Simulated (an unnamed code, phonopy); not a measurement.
## NaF (Villiaumite): free energy at 0 K against volume, fitted and tested on a withheld row

System: NaF (Villiaumite), 1 Na and 1 F in the cell, space group Fm-3m. From the study “How NaF (Villiaumite, Fm-3m) expands on warming”.

Method: DFT LDA, scalar-relativistic, plane waves, PAW (unnamed code).

The table, with one value held back:

```
volume (Å³/atom)  free energy at 0 K (meV/atom)
          11.413                           3.63
          11.585                              ?
          11.684                           3.17
           11.96                           4.97
          12.243                           8.89
          12.533                          14.81
           12.83                          22.59
```

**Question.** Fit the rows given and predict the free energy at 0 K at volume = 11.585 Å³/atom.

**Law.** Energy against volume follows the Birch–Murnaghan form, which is a polynomial in the Eulerian strain: third order, a cubic in t = (V/11.96)^(−2/3) − 1. In symbols, E = c0 + c1 t + c2 t² + c3 t³, with free energy at 0 K in meV/atom.

**Fit.** Least squares on 6 rows gives c0 = 4.9699, c1 = -185.039, c2 = 4452.72 and c3 = 1618.46.

```
volume (Å³/atom)          t  computed     fit  computed − fit
          11.413   0.031702      3.63   3.630           0.000
          11.684   0.015687      3.17   3.169           0.001
           11.96          0      4.97   4.970           0.000
          12.243   -0.01547      8.89   8.892          -0.002
          12.533  -0.030717     14.81  14.808           0.002
           12.83  -0.045733     22.59  22.591          -0.001
```

The slope vanishes at t = 0.02055, so the minimum lies at V = 11.96 × (1 + t)^(−3/2) = 11.6 Å³/atom. There B = V d²E/dV² = (4/9)(1 + t)² (d²E/dt²) / V = 58.2 GPa.

**Prediction.** At volume = 11.585 Å³/atom, t = 0.021465, so the law predicts 3.066 meV/atom. The computed value is 3.06 meV/atom, within one unit of its last digit of the prediction. The row lies between fitted rows, so this is an interpolation. The miss is of the size of the rounding of the printed values.

Wall times in the study that this comes from, which may hold more runs than are used here (unnamed code, LDA, NaF, 2 atoms), all on 4 threads of Arm Neoverse V2, shared host:

| run | k-mesh | cutoff | q-mesh | wall time |
| --- | --- | --- | --- | --- |
| SCF | 6×6×6 | 420 eV | – | 0.69 s |
| cell relaxation | 8×8×8 | 420 eV | – | 1.5 s |
| cell relaxation | 10×10×10 | 420 eV | – | 0.63 s |
| cell relaxation | 12×12×12 | 420 eV | – | 1.3 s |
| DFPT phonons and thermal expansion | 12×12×12 | 487.2 eV | 2×2×2 | 1.9 min |

[Logs are printed without paths, hosts, clocks, repeated set-up lines and the standing remarks that a program may print on its own settings, such as how far it seeks lower states.]

[Hosts, paths, dates, database ids (printed as entryN), source tags and the programs' standing remarks are cut or masked in the printed files.]

[A step with changed settings may run another functional than the one named; its input shows which.]
